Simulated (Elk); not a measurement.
# MgS (Niningerite): optical spectra by all-electron TDDFT kernels and BSE

Aim: the absorption spectrum of MgS (Niningerite) from independent particles, RPA, two TDDFT kernels and the Bethe-Salpeter equation.

Program: Elk 11.2.3 (patched build). Level of theory: PBE with a scissors shift, linear response and BSE, all-electron APW+lo. Results are calculated unless marked as measured.

**1. The structure**

The structure is cubic, space group Fm-3m (No. 225). The conventional cell has a = 5.203 Å, b = 5.203 Å, c = 5.203 Å, α = 90.00°, β = 90.00°, γ = 90.00°. Nearest to Mg lie 6 S at 2.60 Å. Nearest to S lie 6 Mg at 2.60 Å. Farther neighbours and most contacts between anions are not listed.

As a file:

```cif
data_structure
_symmetry_space_group_name_H-M 'Fm-3m'
_symmetry_Int_Tables_number 225
_cell_length_a 5.2033
_cell_length_b 5.2033
_cell_length_c 5.2033
_cell_angle_alpha 90.000
_cell_angle_beta 90.000
_cell_angle_gamma 90.000
_cell_volume 140.88
loop_
_atom_site_label
_atom_site_type_symbol
_atom_site_symmetry_multiplicity
_atom_site_Wyckoff_symbol
_atom_site_fract_x
_atom_site_fract_y
_atom_site_fract_z
_atom_site_occupancy
Mg1 Mg 4 a 0.00000 0.00000 0.00000 1
S1 S 4 b 0.50000 0.00000 0.00000 1
```

The cell and positions come from the Crystallography Open Database and are kept as given unless a step says otherwise.

**2. Ground state**

Input file elk.in:

```
tasks
  0

xctype
  20

rgkmax
  8.5

gmaxvr
  18.0

lmaxapw
  10

lmaxo
  8

nxlo
  2

lorbcnd
  .true.

autolinengy
  .true.

tshift
  .false.

ngridk
  6 6 6

swidth
  0.0005

maxscl
  80

sppath
  './'

avec
  0.0000000000 4.9164059721 4.9164059721
  4.9164059721 0.0000000000 4.9164059721
  4.9164059721 4.9164059721 0.0000000000

atoms
  2
  'Mg.in'
  1
  0.0000000000 0.0000000000 0.0000000000
  'S.in'
  1
  0.5000000000 0.5000000000 0.5000000000
```

Command:

```console
OMP_NUM_THREADS=4 elk > log
```

Numbers of over 12 decimals in the logs are rounded to 6 here.

Output:

```text
┌─────────────────────────┐
│ Elk code version 11.2.3 │
└─────────────────────────┘

All units are atomic (Hartree, Bohr, etc.)

┌─────────────────────────────────────────────────┐
│ Ground-state run starting from atomic densities │
└─────────────────────────────────────────────────┘

Lattice vectors :
   0.000000000       4.916405972       4.916405972
   4.916405972       0.000000000       4.916405972
   4.916405972       4.916405972       0.000000000

Reciprocal lattice vectors :
 -0.6390018789      0.6390018789      0.6390018789
  0.6390018789     -0.6390018789      0.6390018789
  0.6390018789      0.6390018789     -0.6390018789

Unit cell volume      :    237.6693664
Brillouin zone volume :    1.043677682

Muffin-tin inner radius fraction :   0.1000000000E-01

Nuclei treated as point charges

Species : 1 (Mg)
 parameters loaded from : Mg.in
 name : magnesium
 nuclear charge    :   -12.00000000
 electronic charge :    12.00000000
 atomic mass :    44305.30466
 muffin-tin radius :    2.200000000
 number of radial points in muffin-tin :    793
 inner part over the whole radius :   0.9941530515E-02
 number on inner part of muffin-tin    :    552
 approximate nuclear radius :   0.5710277704E-04
 number of mesh points to nuclear radius :    241
 atomic positions (lattice), magnetic fields (Cartesian) :
  1 :   0.00000000  0.00000000  0.00000000    0.00000000  0.00000000  0.00000000

Species : 2 (S)
 parameters loaded from : S.in
 name : sulphur
 nuclear charge    :   -16.00000000
 electronic charge :    16.00000000
 atomic mass :    58450.91931
 muffin-tin radius :    2.200000000
 number of radial points in muffin-tin :    793
 inner part over the whole radius :   0.9890556315E-02
 number on inner part of muffin-tin    :    554
 approximate nuclear radius :   0.6195814986E-04
 number of mesh points to nuclear radius :    251
 atomic positions (lattice), magnetic fields (Cartesian) :
  1 :   0.50000000  0.50000000  0.50000000    0.00000000  0.00000000  0.00000000

Total number of atoms per unit cell :    2
Total muffin-tin volume :    89.20447620
 ratio of muffin-tin to unit cell volume :   0.3753301385

Spin treatment :
 spin-unpolarised

Number of Bravais lattice symmetries :   48
Number of crystal symmetries         :   48
Crystal has inversion symmetry
Real symmetric eigensolver will be used

k-point grid :      6     6     6
k-point offset :    0.000000000       0.000000000       0.000000000
k-point set is reduced with full crystal symmetry group
Total number of k-points :       16

Muffin-tin radius times maximum |G+k| :    8.500000000
 using average radius
Maximum |G+k| for APW functions       :    3.863636364
Maximum (1/2)|G+k|²                   :    7.463842975
Maximum |G| for potential and density :    18.00000000
Constant for pseudocharge density :   10
 order of it for each species :   17  17
[...]
│ Loop number : 1 │
└─────────────────┘

Energies :
 Fermi                       :     0.41685890900066E-01
 sum of occupied eigenvalues :     -330.70633678247
 electron kinetic            :      602.16843861408
 core electron kinetic       :      522.85907189495
 Coulomb                     :     -1159.8841206375
 Coulomb potential           :     -874.79123243310
 nuclear-nuclear             :     -114.53500129020
 electron-nuclear            :     -1218.4376800346
 Hartree                     :      173.08856068726
 Madelung                    :     -722.48850442099
 xc potential                :     -58.083542963455
 exchange                    :     -41.174448853873
 correlation                 :     -1.082696
 electron entropic           :    -0.10217665945993E-11
 total energy                :     -599.97282639867

Difference between fixed linearisation and Fermi energies (dlefe) :  -0.1218741029

Density of states at Fermi energy :   0.1999583149E-06
 (states/Hartree/unit cell)

Estimated indirect band gap :   0.1329923256
 from k-point 1 to k-point 13
Estimated direct band gap   :   0.1573297423
 at k-point 1

Charges :
 core                        :    12.00000000
 valence                     :    16.00000000
 interstitial                :    2.792816799
 muffin-tins (core leakage)
  species : 1 (Mg)
   atom 1                    :    10.38834091     ( -0.9828258696E-07)
  species : 2 (S)
   atom 1                    :    14.81884229     (  0.6916433855E-04)
 total in muffin-tins        :    25.20718320
 total calculated charge     :    27.99991196
 total charge                :    28.00000000
 error                       :   0.8803942617E-04

[... loops left out ...]

┌──────────────────┐
│ Loop number : 15 │
└──────────────────┘

Energies :
 Fermi                       :     0.168562
 sum of occupied eigenvalues :     -327.65292880790
 electron kinetic            :      601.60614877347
 core electron kinetic       :      522.58740744839
 Coulomb                     :     -1159.0667750819
 Coulomb potential           :     -874.78139447711
 nuclear-nuclear             :     -114.53500129020
 electron-nuclear            :     -1216.7312508631
 Hartree                     :      172.19947707143
 Madelung                    :     -721.67607784336
 xc potential                :     -54.477683104252
 exchange                    :     -41.091914020566
 correlation                 :     -1.085202
 electron entropic           :    -0.10219291564461E-11
 total energy                :     -599.63774220716

Difference between fixed linearisation and Fermi energies (dlefe) :  -0.1309788751

Density of states at Fermi energy :   0.1999583539E-06
 (states/Hartree/unit cell)

Estimated indirect band gap :   0.1023379725
 from k-point 1 to k-point 13
Estimated direct band gap   :   0.1366022852
 at k-point 1

Charges :
 core                        :    12.00000000
 valence                     :    16.00000000
 interstitial                :    2.907834377
 muffin-tins (core leakage)
  species : 1 (Mg)
   atom 1                    :    10.44951059     ( -0.9828258873E-07)
  species : 2 (S)
   atom 1                    :    14.64265503     (  0.7125975333E-04)
 total in muffin-tins        :    25.09216562
 total calculated charge     :    27.99991316
 total charge                :    28.00000000
 error                       :   0.8683739198E-04

┌──────────────────────────────┐
│ Self-consistent loop stopped │
└──────────────────────────────┘

Wrote STATE.OUT
```

Wall time 8 s (4 threads of Arm Neoverse V1, shared host); peak memory 0.13 GiB.

Gap 2.78 eV, least direct gap 3.72 eV on this mesh.

**3. TB09 potential**

The TB09 potential is fitted to give wider gaps than a GGA at the cost of a density functional; the difference of the two least direct gaps sets the scissors shift.

elk.in: that of step 2 with these lines changed.

```diff
@@ -4,3 +4,3 @@
 xctype
-  20
+  100 208 12
 
@@ -18,9 +18,3 @@
 
-nxlo
-  2
-
 lorbcnd
-  .true.
-
-autolinengy
   .true.
@@ -37,3 +31,12 @@
 maxscl
-  80
+  35
+
+mixtype
+  3
+
+epspot
+  1.e-5
+
+epsengy
+  1.0
```

Command:

```console
OMP_NUM_THREADS=4 elk > log
```

Output:

```text
┌─────────────────────────┐
│ Elk code version 11.2.3 │
└─────────────────────────┘

All units are atomic (Hartree, Bohr, etc.)

┌─────────────────────────────────────────────────┐
│ Ground-state run starting from atomic densities │
└─────────────────────────────────────────────────┘

Lattice vectors :
   0.000000000       4.916405972       4.916405972
   4.916405972       0.000000000       4.916405972
   4.916405972       4.916405972       0.000000000

Reciprocal lattice vectors :
 -0.6390018789      0.6390018789      0.6390018789
[...]
valence                     :    16.00000000
 interstitial                :    2.871342066
 muffin-tins (core leakage)
  species : 1 (Mg)
   atom 1                    :    10.37654961     ( -0.9828258918E-07)
  species : 2 (S)
   atom 1                    :    14.75210832     (  0.6568461276E-04)
 total in muffin-tins        :    25.12865793
 total calculated charge     :    27.99991448
 total charge                :    28.00000000
 error                       :   0.8552474996E-04

Tran-Blaha '09 constant c :    1.231844712

┌──────────────────────────────┐
│ Self-consistent loop stopped │
└──────────────────────────────┘

Wrote STATE.OUT
[key lines of the parts left out:]
total energy                :     -557.27771507743
```

The job ended after 27 s (4 threads; peak memory 0.15 GiB).

Gap 4.03 eV, least direct gap 5.22 eV on this mesh. The potential's own target was not met, but the gap had settled. The shift taken is 1.507 eV.

**4. Shifted mesh for spectra**

Spectra converge faster on a mesh shifted off the symmetry points, so the states are solved again there.

elk.in: that of step 3 with these lines changed.

```diff
@@ -4,3 +4,3 @@
 xctype
-  100 208 12
+  20
 
@@ -18,3 +18,9 @@
 
+nxlo
+  2
+
 lorbcnd
+  .true.
+
+autolinengy
   .true.
@@ -25,3 +31,3 @@
 ngridk
-  6 6 6
+  4 4 4
 
@@ -31,12 +37,9 @@
 maxscl
-  35
+  80
 
-mixtype
-  3
+vkloff
+  0.05 0.15 0.25
 
-epspot
-  1.e-5
-
-epsengy
-  1.0
+nempty
+  10
```

Command:

```console
OMP_NUM_THREADS=4 elk > log
```

Output:

```text
┌─────────────────────────┐
│ Elk code version 11.2.3 │
└─────────────────────────┘

All units are atomic (Hartree, Bohr, etc.)

┌─────────────────────────────────────────────────┐
│ Ground-state run starting from atomic densities │
└─────────────────────────────────────────────────┘

Lattice vectors :
   0.000000000       4.916405972       4.916405972
   4.916405972       0.000000000       4.916405972
   4.916405972       4.916405972       0.000000000

Reciprocal lattice vectors :
 -0.6390018789      0.6390018789      0.6390018789
[...]
Charges :
 core                        :    12.00000000
 valence                     :    16.00000000
 interstitial                :    2.905174301
 muffin-tins (core leakage)
  species : 1 (Mg)
   atom 1                    :    10.44831033     ( -0.9828258651E-07)
  species : 2 (S)
   atom 1                    :    14.64651537     (  0.7130432274E-04)
 total in muffin-tins        :    25.09482570
 total calculated charge     :    27.99991396
 total charge                :    28.00000000
 error                       :   0.8604296978E-04

┌──────────────────────────────┐
│ Self-consistent loop stopped │
└──────────────────────────────┘

Wrote STATE.OUT
[key lines of the parts left out:]
total energy                :     -599.63684331431
```

The job ended after 20 s (4 threads; peak memory 0.15 GiB; 70 s of CPU time).

Gap 2.91 eV, least direct gap 3.95 eV on this mesh.

**5. Independent particles**

The simplest spectrum: a sum over transitions, no local fields.

elk.in: that of step 4 with these lines changed.

```diff
@@ -1,3 +1,4 @@
 tasks
-  0
+  120
+  121
 
@@ -33,8 +34,2 @@
 
-swidth
-  0.0005
-
-maxscl
-  80
-
 vkloff
@@ -44,2 +39,20 @@
   10
+
+swidth
+  0.00551
+
+scissor
+  0.05539
+
+gmaxrf
+  2.5
+
+wplot
+  284 100 0
+  0.0 0.5227
+
+optcomp
+  1 1
+  2 2
+  3 3
```

Command:

```console
OMP_NUM_THREADS=4 elk > log
```

Output:

```text
┌─────────────────────────────────┐
│ Elk code version 11.2.3 started │
└─────────────────────────────────┘

Info(readinput): the functional depends on the density's gradient
 muffin-tin radial points multiplied by    2.00000
 (not where nrmtscf is given)

┌────────────────────┐
│ Current task : 120 │
└────────────────────┘

Info(genpmat): 1 of 64 k-points
Info(genpmat): 2 of 64 k-points
[... further progress lines ...]

Info(writepmat):
 momentum matrix elements written to file PMAT.OUT

┌────────────────────┐
│ Current task : 121 │
└────────────────────┘
Info(dielectric): 1 of 64 k-points
Info(dielectric): 2 of 64 k-points
[... further progress lines ...]

Info(dielectric):
 dielectric tensor written to EPSILON_ij.OUT
 optical conductivity written to SIGMA_ij.OUT
 for components
  i = 1, j = 1
  i = 2, j = 2
  i = 3, j = 3

┌──────────────────┐
│ Elk code stopped │
└──────────────────┘
```

It took 1.4 s on 4 threads; peak memory 0.1 GiB.

ε(0) = 5.45, tallest peak 21.3 at 6.96 eV.

**6. RPA with local fields**

Local fields come in through the Hartree kernel.

elk.in: that of step 5 with these lines changed.

```diff
@@ -1,4 +1,3 @@
 tasks
-  120
-  121
+  320
 
@@ -47,3 +46,3 @@
 gmaxrf
-  2.5
+  1.5
 
@@ -57,2 +56,5 @@
   3 3
+
+fxctype
+  1
```

Command:

```console
OMP_NUM_THREADS=4 elk > log
```

Output:

```text
┌─────────────────────────────────┐
│ Elk code version 11.2.3 started │
└─────────────────────────────────┘

Info(readinput): the functional depends on the density's gradient
 muffin-tin radial points multiplied by    2.00000
 (not where nrmtscf is given)

┌────────────────────┐
│ Current task : 320 │
└────────────────────┘
Info(tddftlr): 1 of 64 k-points
Info(tddftlr): 2 of 64 k-points
[... further progress lines ...]

Info(tddftlr):
 Dielectric tensor written to EPSILON_TDDFT_ij.OUT
 Inverse written to EPSINV_TDDFT_ij.OUT
 Macroscopic part written to EPSM_TDDFT_ij.OUT
 for components
  i = 1, j = 1
  i = 2, j = 2
  i = 3, j = 3

 Faraday angle parameters Δδ and Δβ written to FARADAY.OUT
 MOKE Kerr angle written to KERR_TDDFT.OUT
 Magnetic linear dichroism (MLD) spectrum written to MLD.OUT

 Note that the q-vector is zero and therefore the head of the
 tensor is a 3 × 3 matrix and the wings are 3 × ngrf matrices

┌──────────────────┐
│ Elk code stopped │
└──────────────────┘
```

The job ended after 3.4 s (4 threads; peak memory 0.11 GiB).

ε(0) = 4.81, tallest peak 17.6 at 6.91 eV.

**7. Bootstrap kernel**

The bootstrap kernel is long-ranged and tied to the screening, and can bind an exciton.

elk.in: that of step 6 with these lines changed.

```diff
@@ -58,3 +58,3 @@
 fxctype
-  1
+  210
```

Command:

```console
OMP_NUM_THREADS=4 elk > log
```

Output:

```text
┌─────────────────────────────────┐
│ Elk code version 11.2.3 started │
└─────────────────────────────────┘

Info(readinput): the functional depends on the density's gradient
 muffin-tin radial points multiplied by    2.00000
 (not where nrmtscf is given)

┌────────────────────┐
│ Current task : 320 │
└────────────────────┘
Info(tddftlr): 1 of 64 k-points
Info(tddftlr): 3 of 64 k-points
[... further progress lines ...]
Info(tddftlr): done 10 bootstrap iterations
 head of matrix v⁻¹⸍² f_xc v⁻¹⸍² :   0.1535357514
  multiplied by -4π gives α :   -1.929387155

Info(tddftlr):
 Dielectric tensor written to EPSILON_TDDFT_ij.OUT
 Inverse written to EPSINV_TDDFT_ij.OUT
 Macroscopic part written to EPSM_TDDFT_ij.OUT
 for components
  i = 1, j = 1
  i = 2, j = 2
  i = 3, j = 3

 Faraday angle parameters Δδ and Δβ written to FARADAY.OUT
 MOKE Kerr angle written to KERR_TDDFT.OUT
 Magnetic linear dichroism (MLD) spectrum written to MLD.OUT

 Note that the q-vector is zero and therefore the head of the
 tensor is a 3 × 3 matrix and the wings are 3 × ngrf matrices

┌──────────────────┐
│ Elk code stopped │
└──────────────────┘
```

Elapsed: 3.3 s, on 4 threads; peak memory 0.11 GiB.

ε(0) = 5.42, tallest peak 28.4 at 6.71 eV.

**8. Adiabatic LDA kernel**

A local kernel lacks the 1/q² term that binds excitons in a solid.

elk.in: that of step 7 with these lines changed.

```diff
@@ -58,3 +58,3 @@
 fxctype
-  210
+  3
```

Command:

```console
OMP_NUM_THREADS=4 elk > log
```

Output:

```text
┌─────────────────────────────────┐
│ Elk code version 11.2.3 started │
└─────────────────────────────────┘

Info(readinput): the functional depends on the density's gradient
 muffin-tin radial points multiplied by    2.00000
 (not where nrmtscf is given)

┌────────────────────┐
│ Current task : 320 │
└────────────────────┘
Info(tddftlr): 1 of 64 k-points
Info(tddftlr): 2 of 64 k-points
[... further progress lines ...]

Info(tddftlr):
 Dielectric tensor written to EPSILON_TDDFT_ij.OUT
 Inverse written to EPSINV_TDDFT_ij.OUT
 Macroscopic part written to EPSM_TDDFT_ij.OUT
 for components
  i = 1, j = 1
  i = 2, j = 2
  i = 3, j = 3

 Faraday angle parameters Δδ and Δβ written to FARADAY.OUT
 MOKE Kerr angle written to KERR_TDDFT.OUT
 Magnetic linear dichroism (MLD) spectrum written to MLD.OUT

 Note that the q-vector is zero and therefore the head of the
 tensor is a 3 × 3 matrix and the wings are 3 × ngrf matrices

┌──────────────────┐
│ Elk code stopped │
└──────────────────┘
```

Run time: 4.5 s. Hardware: 4 threads; peak memory 0.11 GiB; 13 s of CPU time.

ε(0) = 4.94, tallest peak 18.2 at 6.91 eV.

**9. Inverse dielectric matrix**

The static inverse dielectric matrix screens the electron-hole attraction in the next steps.

elk.in: that of step 8 with these lines changed.

```diff
@@ -1,3 +1,3 @@
 tasks
-  320
+  180
 
@@ -46,3 +46,3 @@
 gmaxrf
-  1.5
+  2.5
 
@@ -56,5 +56,2 @@
   3 3
-
-fxctype
-  3
```

Command:

```console
OMP_NUM_THREADS=4 elk > log
```

Output:

```text
┌─────────────────────────────────┐
│ Elk code version 11.2.3 started │
└─────────────────────────────────┘

Info(readinput): the functional depends on the density's gradient
 muffin-tin radial points multiplied by    2.00000
 (not where nrmtscf is given)

┌────────────────────┐
│ Current task : 180 │
└────────────────────┘

Info(epsinv): 1 of 8 q-points
Info(epsinv): 2 of 8 q-points
[... further progress lines ...]

Info(writeepsinv):
 inverse RPA dielectric function, ϵ⁻¹(G,G',q,w), written to EPSINV.OUT

┌──────────────────┐
│ Elk code stopped │
└──────────────────┘
```

Run time: 35 s. Hardware: 4 threads; peak memory 0.11 GiB.

**10. BSE**

Light makes an electron and a hole together. The Bethe-Salpeter equation adds their screened attraction and their exchange, in a window of bands around the gap.

elk.in: that of step 9 with these lines changed.

```diff
@@ -1,3 +1,5 @@
 tasks
-  180
+  185
+  186
+  187
 
@@ -57,2 +59,8 @@
 
+nvbse
+  3
+
+ncbse
+  3
+
 sppath
```

Command:

```console
OMP_NUM_THREADS=4 elk > log
```

Output:

```text
┌─────────────────────────────────┐
│ Elk code version 11.2.3 started │
└─────────────────────────────────┘

Info(readinput): the functional depends on the density's gradient
 muffin-tin radial points multiplied by    2.00000
 (not where nrmtscf is given)

┌────────────────────┐
│ Current task : 185 │
└────────────────────┘

Info(writehmlbse): setting up BSE Hamiltonian matrix
Info(hmlxbse): 1 of 64 k-points
Info(hmlxbse): 3 of 64 k-points
[... further progress lines ...]

Info(writehmlbse): BSE Hamiltonian matrix written to HMLBSE.OUT

┌────────────────────┐
│ Current task : 186 │
└────────────────────┘
Info(writeevbse): diagonalising the BSE Hamiltonian matrix

Info(writeevbse):
 BSE eigenvectors and eigenvalues written to EVBSE.OUT
 BSE eigenvalues written to EIGVAL_BSE.OUT

┌────────────────────┐
│ Current task : 187 │
└────────────────────┘

Info(dielectric_bse):
 dielectric tensor written to EPSILON_BSE_ij.OUT
 for components
  i = 1, j = 1
  i = 2, j = 2
  i = 3, j = 3

┌──────────────────┐
│ Elk code stopped │
└──────────────────┘
```

Run time: 34 s. Hardware: 4 threads; peak memory 0.12 GiB.

ε(0) = 5.77, tallest peak 28.6 at 5.96 eV; lowest state 4.869 eV.

Broadening 0.15 eV; scissors 1.51 eV from TB09; shifted mesh; transition window only; mean of xx, yy and zz. Limits: finite bands, cutoff and mesh; coarse k mesh; exciton not shown settled in the k mesh. The ε₂, BSE by photon energy; read off at these points:

photon energy (eV), ε₂, BSE and a bar:
```
     0.00        0.0 
     0.50        0.0 
     1.00        0.0 
     1.50        0.1 
     2.00        0.1 
     2.50        0.1 
     3.00        0.2 
     3.50        0.3 
     4.00        0.6 #
     4.50        1.8 ##
     4.91        9.7 ##########
     5.00        8.6 #########
     5.50       13.0 ##############
     6.00       28.2 ##############################
     6.50        9.6 ##########
     7.00        6.7 #######
     7.50        5.7 ######
     8.00        3.4 ####
     8.50        4.8 #####
     9.00        5.7 ######
     9.27        5.8 ######
     9.50        4.5 #####
    10.00        2.2 ##
    10.50        2.7 ###
    11.00        1.6 ##
    11.50        1.8 ##
    12.00        1.2 #
    12.50        0.7 #
    13.00        0.3 
    13.50        0.2 
    14.00        0.1
```

(Part 1 of 2 ends here.)

[Paths, hosts, dates, memory and timing lines, banners, echoed tables and standing remarks are left out of the program output.]

[Logs are printed without paths, hosts, clocks, repeated set-up lines and the standing remarks that a program may print on its own settings, such as how far it seeks lower states.]

[Runs of the session that timed out or met a known fault of the program may be left out.]

[Hosts, paths, dates, database ids (printed as entryN), source tags and the programs' standing remarks are cut or masked in the printed files.]
